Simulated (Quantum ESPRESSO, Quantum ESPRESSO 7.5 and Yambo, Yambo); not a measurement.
## A GW chain in Yambo: BP (P6_3mc)

Wanted: ground state, empty states, screening and self-energy for BP (P6_3mc).

Method: LDA and many-body steps on it, plane waves, in Quantum ESPRESSO 7.5 and Yambo 5.3.0.

Report form: the programs' logs are mostly left out.

### Step 1. The starting structure

The structure is hexagonal, space group P6_3mc (No. 186). The conventional cell has a = 3.188 Å, b = 3.188 Å, c = 5.290 Å, α = 90.00°, β = 90.00°, γ = 120.00°. B has 4 P at 1.96 to 1.98 Å nearest. Nearest to P lie 4 B at 1.96 to 1.98 Å. Farther neighbours are not listed.

The cell and positions are those that the Materials Project relaxed with its own functionals (PBE, PBE+U or r2SCAN), kept fixed. This is not the form that BP usually takes at ambient conditions.

### Step 2. Ground state

This step: Quantum ESPRESSO 7.5; DFT, LDA, plane waves, norm-conserving pseudopotentials.

The ground-state density comes first.

pw.in reads:

```
&control
  calculation = 'scf'
  prefix = 'x'
  outdir = 'o'
  pseudo_dir = 'pseudo'
/
&system
  ibrav = 0
  nat = 4
  ntyp = 2
  ecutwfc = 68.0
  nbnd = 14
  force_symmorphic = .true.
/
&electrons
  conv_thr = 1e-10
  electron_maxstep = 80
  mixing_beta = 0.5
/
ATOMIC_SPECIES
  B 10.81 B.upf
  P 30.974 P.upf
CELL_PARAMETERS angstrom
  3.1883156361 0.0000000000 0.0000000000
  -1.5941578181 2.7611623362 0.0000000000
  0.0000000000 0.0000000000 5.2900735300
ATOMIC_POSITIONS crystal
  B 0.6666666667 0.3333333333 0.5004073400
  B 0.3333333333 0.6666666667 0.0004073400
  P 0.6666666667 0.3333333333 0.8745926600
  P 0.3333333333 0.6666666667 0.3745926600
K_POINTS automatic
  6 6 4 0 0 0
```

On the command line:

```sh
> OMP_NUM_THREADS=1 mpirun -n 4 pw.x -nk 4 -in pw.in > pw.out
```

Wall time 4.3 s (4 MPI ranks of Arm Neoverse V1, shared host); peak memory 0.23 GiB; 17 s of CPU time.

Numbers from this step:

* total energy: -541.2040 eV
* gap: 0.9250 eV
* k of the valence top: 0, 0, 0
* k of the conduction bottom: 0.3333, 0.3333, 0
* least direct gap: 2.730 eV

The gap is indirect, with the least direct gap 1.80 eV higher.

### Step 3. Bands along the symmetry lines

Levels along a band path, at the cheap level, show where the edges lie and whether the meshes to come will hold them.

pw.in reads:

```
&control
  calculation = 'bands'
  prefix = 'x'
  outdir = 'o'
  pseudo_dir = 'pseudo'
/
&system
  ibrav = 0
  nat = 4
  ntyp = 2
  ecutwfc = 68.0
  nbnd = 14
  force_symmorphic = .true.
/
&electrons
  conv_thr = 1e-9
  electron_maxstep = 80
  diago_full_acc = .true.
  diago_thr_init = 5e-6
/
ATOMIC_SPECIES
  B 10.81 B.upf
  P 30.974 P.upf
CELL_PARAMETERS angstrom
  3.1883156361 0.0000000000 0.0000000000
  -1.5941578181 2.7611623362 0.0000000000
  0.0000000000 0.0000000000 5.2900735300
ATOMIC_POSITIONS crystal
  B 0.6666666667 0.3333333333 0.5004073400
  B 0.3333333333 0.6666666667 0.0004073400
  P 0.6666666667 0.3333333333 0.8745926600
  P 0.3333333333 0.6666666667 0.3745926600
K_POINTS crystal
  75
  0.00000000 0.00000000 0.00000000 1
  0.06250000 0.00000000 0.00000000 1
  0.12500000 0.00000000 0.00000000 1
  0.18750000 0.00000000 0.00000000 1
  0.25000000 0.00000000 0.00000000 1
  0.31250000 0.00000000 0.00000000 1
  0.37500000 0.00000000 0.00000000 1
  0.43750000 0.00000000 0.00000000 1
  0.50000000 0.00000000 0.00000000 1
  0.47916667 0.04166667 0.00000000 1
  0.45833333 0.08333333 0.00000000 1
  0.43750000 0.12500000 0.00000000 1
  0.41666666 0.16666666 0.00000000 1
  0.39583333 0.20833333 0.00000000 1
  0.37500000 0.25000000 0.00000000 1
  0.35416666 0.29166666 0.00000000 1
  0.33333333 0.33333333 0.00000000 1
  0.29166666 0.29166666 0.00000000 1
  0.25000000 0.25000000 0.00000000 1
  0.20833333 0.20833333 0.00000000 1
  0.16666666 0.16666666 0.00000000 1
  0.12500000 0.12500000 0.00000000 1
  0.08333333 0.08333333 0.00000000 1
  0.04166667 0.04166667 0.00000000 1
  0.00000000 0.00000000 0.00000000 1
  0.00000000 0.00000000 0.06250000 1
  0.00000000 0.00000000 0.12500000 1
  0.00000000 0.00000000 0.18750000 1
  0.00000000 0.00000000 0.25000000 1
  0.00000000 0.00000000 0.31250000 1
  0.00000000 0.00000000 0.37500000 1
  0.00000000 0.00000000 0.43750000 1
  0.00000000 0.00000000 0.50000000 1
  0.06250000 0.00000000 0.50000000 1
  0.12500000 0.00000000 0.50000000 1
  0.18750000 0.00000000 0.50000000 1
  0.25000000 0.00000000 0.50000000 1
  0.31250000 0.00000000 0.50000000 1
  0.37500000 0.00000000 0.50000000 1
  0.43750000 0.00000000 0.50000000 1
  0.50000000 0.00000000 0.50000000 1
  0.47916667 0.04166667 0.50000000 1
  0.45833333 0.08333333 0.50000000 1
  0.43750000 0.12500000 0.50000000 1
  0.41666666 0.16666666 0.50000000 1
  0.39583333 0.20833333 0.50000000 1
  0.37500000 0.25000000 0.50000000 1
  0.35416666 0.29166666 0.50000000 1
  0.33333333 0.33333333 0.50000000 1
  0.29166666 0.29166666 0.50000000 1
  0.25000000 0.25000000 0.50000000 1
  0.20833333 0.20833333 0.50000000 1
  0.16666666 0.16666666 0.50000000 1
  0.12500000 0.12500000 0.50000000 1
  0.08333333 0.08333333 0.50000000 1
  0.04166667 0.04166667 0.50000000 1
  0.00000000 0.00000000 0.50000000 1
  0.50000000 0.00000000 0.50000000 1
  0.50000000 0.00000000 0.43750000 1
  0.50000000 0.00000000 0.37500000 1
  0.50000000 0.00000000 0.31250000 1
  0.50000000 0.00000000 0.25000000 1
  0.50000000 0.00000000 0.18750000 1
  0.50000000 0.00000000 0.12500000 1
  0.50000000 0.00000000 0.06250000 1
  0.50000000 -0.00000000 0.00000000 1
  0.33333333 0.33333333 0.50000000 1
  0.33333333 0.33333333 0.43750000 1
  0.33333333 0.33333333 0.37500000 1
  0.33333333 0.33333333 0.31250000 1
  0.33333333 0.33333333 0.25000000 1
  0.33333333 0.33333333 0.18750000 1
  0.33333333 0.33333333 0.12500000 1
  0.33333333 0.33333333 0.06250000 1
  0.33333333 0.33333333 0.00000000 1
```

Elapsed: 4.9 s, on 4 MPI ranks; peak memory 0.21 GiB; 19 s of CPU time.

Numbers from this step:

| Quantity | Value |
| --- | --- |
| gap | 0.9250 eV |
| k of the valence top | 0, 0, 0 |
| k of the conduction bottom | 0.3333, 0.3333, 0 |
| least direct gap | 2.729 eV |

The gap is 0.925 eV, as in the run before at this level.

The electronic bands at the labelled points (eV, zero at the top of the highest filled band; v1 is the highest filled band, c1 the lowest empty one):

```tsv
point	v4	v3	v2	v1	c1	c2	c3	c4
Γ	-2.11	-0.44	0.00	0.00	2.73	2.73	3.17	3.21
halfway	-3.52	-3.48	-1.87	-1.25	1.88	3.98	4.36	5.23
M	-6.41	-4.34	-4.25	-2.06	1.13	3.70	4.45	4.66
halfway	-6.44	-5.60	-4.34	-3.50	1.90	3.56	6.00	6.71
K	-7.30	-5.02	-5.02	-4.81	0.93	7.27	7.27	7.59
halfway	-4.80	-3.82	-2.25	-2.10	3.06	3.73	4.53	5.26
Γ	-2.11	-0.44	0.00	0.00	2.73	2.73	3.17	3.21
halfway	-1.89	-1.89	-0.47	-0.47	3.18	3.18	3.35	3.73
A	-1.28	-1.28	-1.28	-1.28	3.67	3.67	4.13	4.13
halfway	-4.04	-4.04	-2.60	-2.60	2.58	2.58	5.24	5.24
L	-3.44	-3.44	-3.32	-3.32	2.12	2.12	2.67	2.67
halfway	-5.17	-5.17	-3.02	-3.02	2.82	2.82	4.35	4.35
H	-6.50	-6.50	-2.85	-2.85	3.13	3.13	4.78	4.78
halfway	-3.97	-3.97	-3.63	-3.63	3.77	3.77	4.96	4.96
A	-1.28	-1.28	-1.28	-1.28	3.67	3.67	4.13	4.13
jump to L	-3.44	-3.44	-3.32	-3.32	2.12	2.12	2.67	2.67
halfway	-5.13	-4.11	-3.36	-2.56	1.40	2.55	3.57	5.18
M	-6.41	-4.34	-4.25	-2.06	1.13	3.70	4.45	4.66
jump to H	-6.50	-6.50	-2.85	-2.85	3.13	3.13	4.78	4.78
halfway	-7.26	-5.45	-3.90	-3.90	2.12	4.71	4.71	7.23
K	-7.30	-5.02	-5.02	-4.81	0.93	7.27	7.27	7.59
```

### Step 4. Empty states on the mesh, 6×6×4 mesh, 76 bands

The sums over transitions need many empty states on a uniform mesh; this step solves for them.

pw.in reads:

```
&control
  calculation = 'nscf'
  prefix = 'x'
  outdir = 'o'
  pseudo_dir = 'pseudo'
/
&system
  ibrav = 0
  nat = 4
  ntyp = 2
  ecutwfc = 68.0
  nbnd = 76
  force_symmorphic = .true.
/
&electrons
  conv_thr = 1e-9
  electron_maxstep = 80
  diago_full_acc = .true.
  diago_thr_init = 5e-6
/
ATOMIC_SPECIES
  B 10.81 B.upf
  P 30.974 P.upf
CELL_PARAMETERS angstrom
  3.1883156361 0.0000000000 0.0000000000
  -1.5941578181 2.7611623362 0.0000000000
  0.0000000000 0.0000000000 5.2900735300
ATOMIC_POSITIONS crystal
  B 0.6666666667 0.3333333333 0.5004073400
  B 0.3333333333 0.6666666667 0.0004073400
  P 0.6666666667 0.3333333333 0.8745926600
  P 0.3333333333 0.6666666667 0.3745926600
K_POINTS automatic
  6 6 4 0 0 0
```

Elapsed: 9 s, on 4 MPI ranks; peak memory 0.27 GiB; 36 s of CPU time.

Numbers from this step:

```
gap                                                           : 0.9250 eV
k of the valence top                                          : 0, 0, 0
k of the conduction bottom                                    : 0.3333, 0.3333, 0
least direct gap                                              : 2.730 eV
k points computed                                             : 24
lowest point of the top converged band, above the valence top : 59.6559 eV
```

On this mesh the gap is 0.925 eV.

### Step 5. Conversion and set-up

This step: Yambo 5.3.0; conversion and set-up on LDA, plane waves, norm-conserving pseudopotentials.

The states are converted to the many-body program's format and the q mesh is built.

On the command line:

```sh
> (cd o/x.save; p2y > p2y.log; mv SAVE ../..); yambo > setup.log
```

Hardware: 1 MPI rank.

### Step 6. Screening and self-energy, 6×6×4 mesh, 76 bands, screening to 122.5 eV

Now the one-shot GW correction: screening in the RPA, then the self-energy of the levels asked for.

This step: G0W0 on LDA, plane waves, norm-conserving pseudopotentials.

gw1.in reads:

```
HF_and_locXC
gw0
dyson
ppa
em1d
rim_cut
RandQpts= 1000000
RandGvec= 1 RL
EXXRLvcs= 68 Ry
VXCRLvcs= 272 Ry
Chimod= "HARTREE"
% BndsRnXp
 1 | 76 |
%
NGsBlkXp= 9 Ry
% LongDrXp
 1 | 1 | 1 |
%
% GbndRnge
 1 | 76 |
%
DysSolver= "n"
ExtendOut
PPAPntXp= 27.21138 eV
% QPkrange
 1 | 24 | 4 | 13 |
%
```

On the command line:

```sh
> OMP_NUM_THREADS=1 mpirun -n 4 yambo -F gw1.in -J gw1 -C gw1 > gw1.log
```

Hardware: 4 MPI ranks.

Numbers from this step:

| Property | Result |
| --- | --- |
| G0W0 gap on the mesh | 1.700 eV |
| starting gap on the mesh | 0.9250 eV |
| k of the valence top | 0, 0, 0 |
| k of the conduction bottom | 0.3333, 0.3333, 0 |
| least direct G0W0 gap on the computed points | 3.555 eV |
| Z at the valence top | 0.7968 |
| Z at the conduction bottom | 0.8159 |

The gap on the mesh goes from 0.92 eV to 1.70 eV, a correction of +0.77 eV.

Limits: finite bands, cutoff and mesh; coarse k mesh. v1 is the top filled band, c1 the lowest empty one. The levels before and after the correction (eV, zero at the valence-band top of each column):

```tsv
	conduction bottom	valence top
Kohn-Sham	0.92	0.00
G0W0	1.70	0.00
```

```tsv
	level	energy (eV)
Kohn-Sham	Γ v3	-0.437
Kohn-Sham	Γ v2-v1	0.000
Kohn-Sham	Γ c1-c2	2.730
Kohn-Sham	Γ c3	3.175
Kohn-Sham	(0.333 0.333 0) v3-v2	-5.023
Kohn-Sham	(0.333 0.333 0) v1	-4.813
Kohn-Sham	(0.333 0.333 0) c1	0.925
Kohn-Sham	(0.333 0.333 0) c2-c3	7.272
G0W0	Γ v3	-0.447
G0W0	Γ v2-v1	0.000
G0W0	Γ c1-c2	3.555
G0W0	Γ c3	4.027
G0W0	(0.333 0.333 0) v3-v2	-5.251
G0W0	(0.333 0.333 0) v1	-5.043
G0W0	(0.333 0.333 0) c1	1.700
G0W0	(0.333 0.333 0) c2-c3	8.334
```

### Step 7. Where the time went

Times are wall times on the hardware named with each run, good to a factor of about two.

```tsv
step	time	memory (GiB)
ground state	4.3 s	0.23
bands along the symmetry lines	4.9 s	0.21
empty states on the mesh	9 s	0.27
```

### Step 8. Outcome

```
LDA gap              : 0.92 eV, indirect
G0W0 gap on the mesh : 1.70 eV
GW settings          : 6×6×4 mesh, 76 bands, screening to 122.5 eV, Godby-Needs plasmon pole
known limits         : not at the basis limit; coarse k mesh
```

What this shows: G0W0 moves the gap on the mesh from 0.92 eV to 1.70 eV (+0.77 eV), with Z of 0.80 and 0.82 at the edges. The dearest step here is «screening and self-energy». Bands and cutoff are finite, so the gap is not at the basis limit. The miss can reach some tenths of an eV and take either sign; the mesh is an error of its own. The 6×6×4 mesh is coarse for this cell, which bears on the long-range parts of exchange and screening.

[Paths, hosts, dates, memory and timing lines, banners, echoed tables and standing remarks are left out of the program output.]

[Logs are printed without paths, hosts, clocks, repeated set-up lines and the standing remarks that a program may print on its own settings, such as how far it seeks lower states.]

[Runs of the session that timed out or met a known fault of the program may be left out.]

[Hosts, paths, dates, database ids (printed as entryN), source tags and the programs' standing remarks are cut or masked in the printed files.]
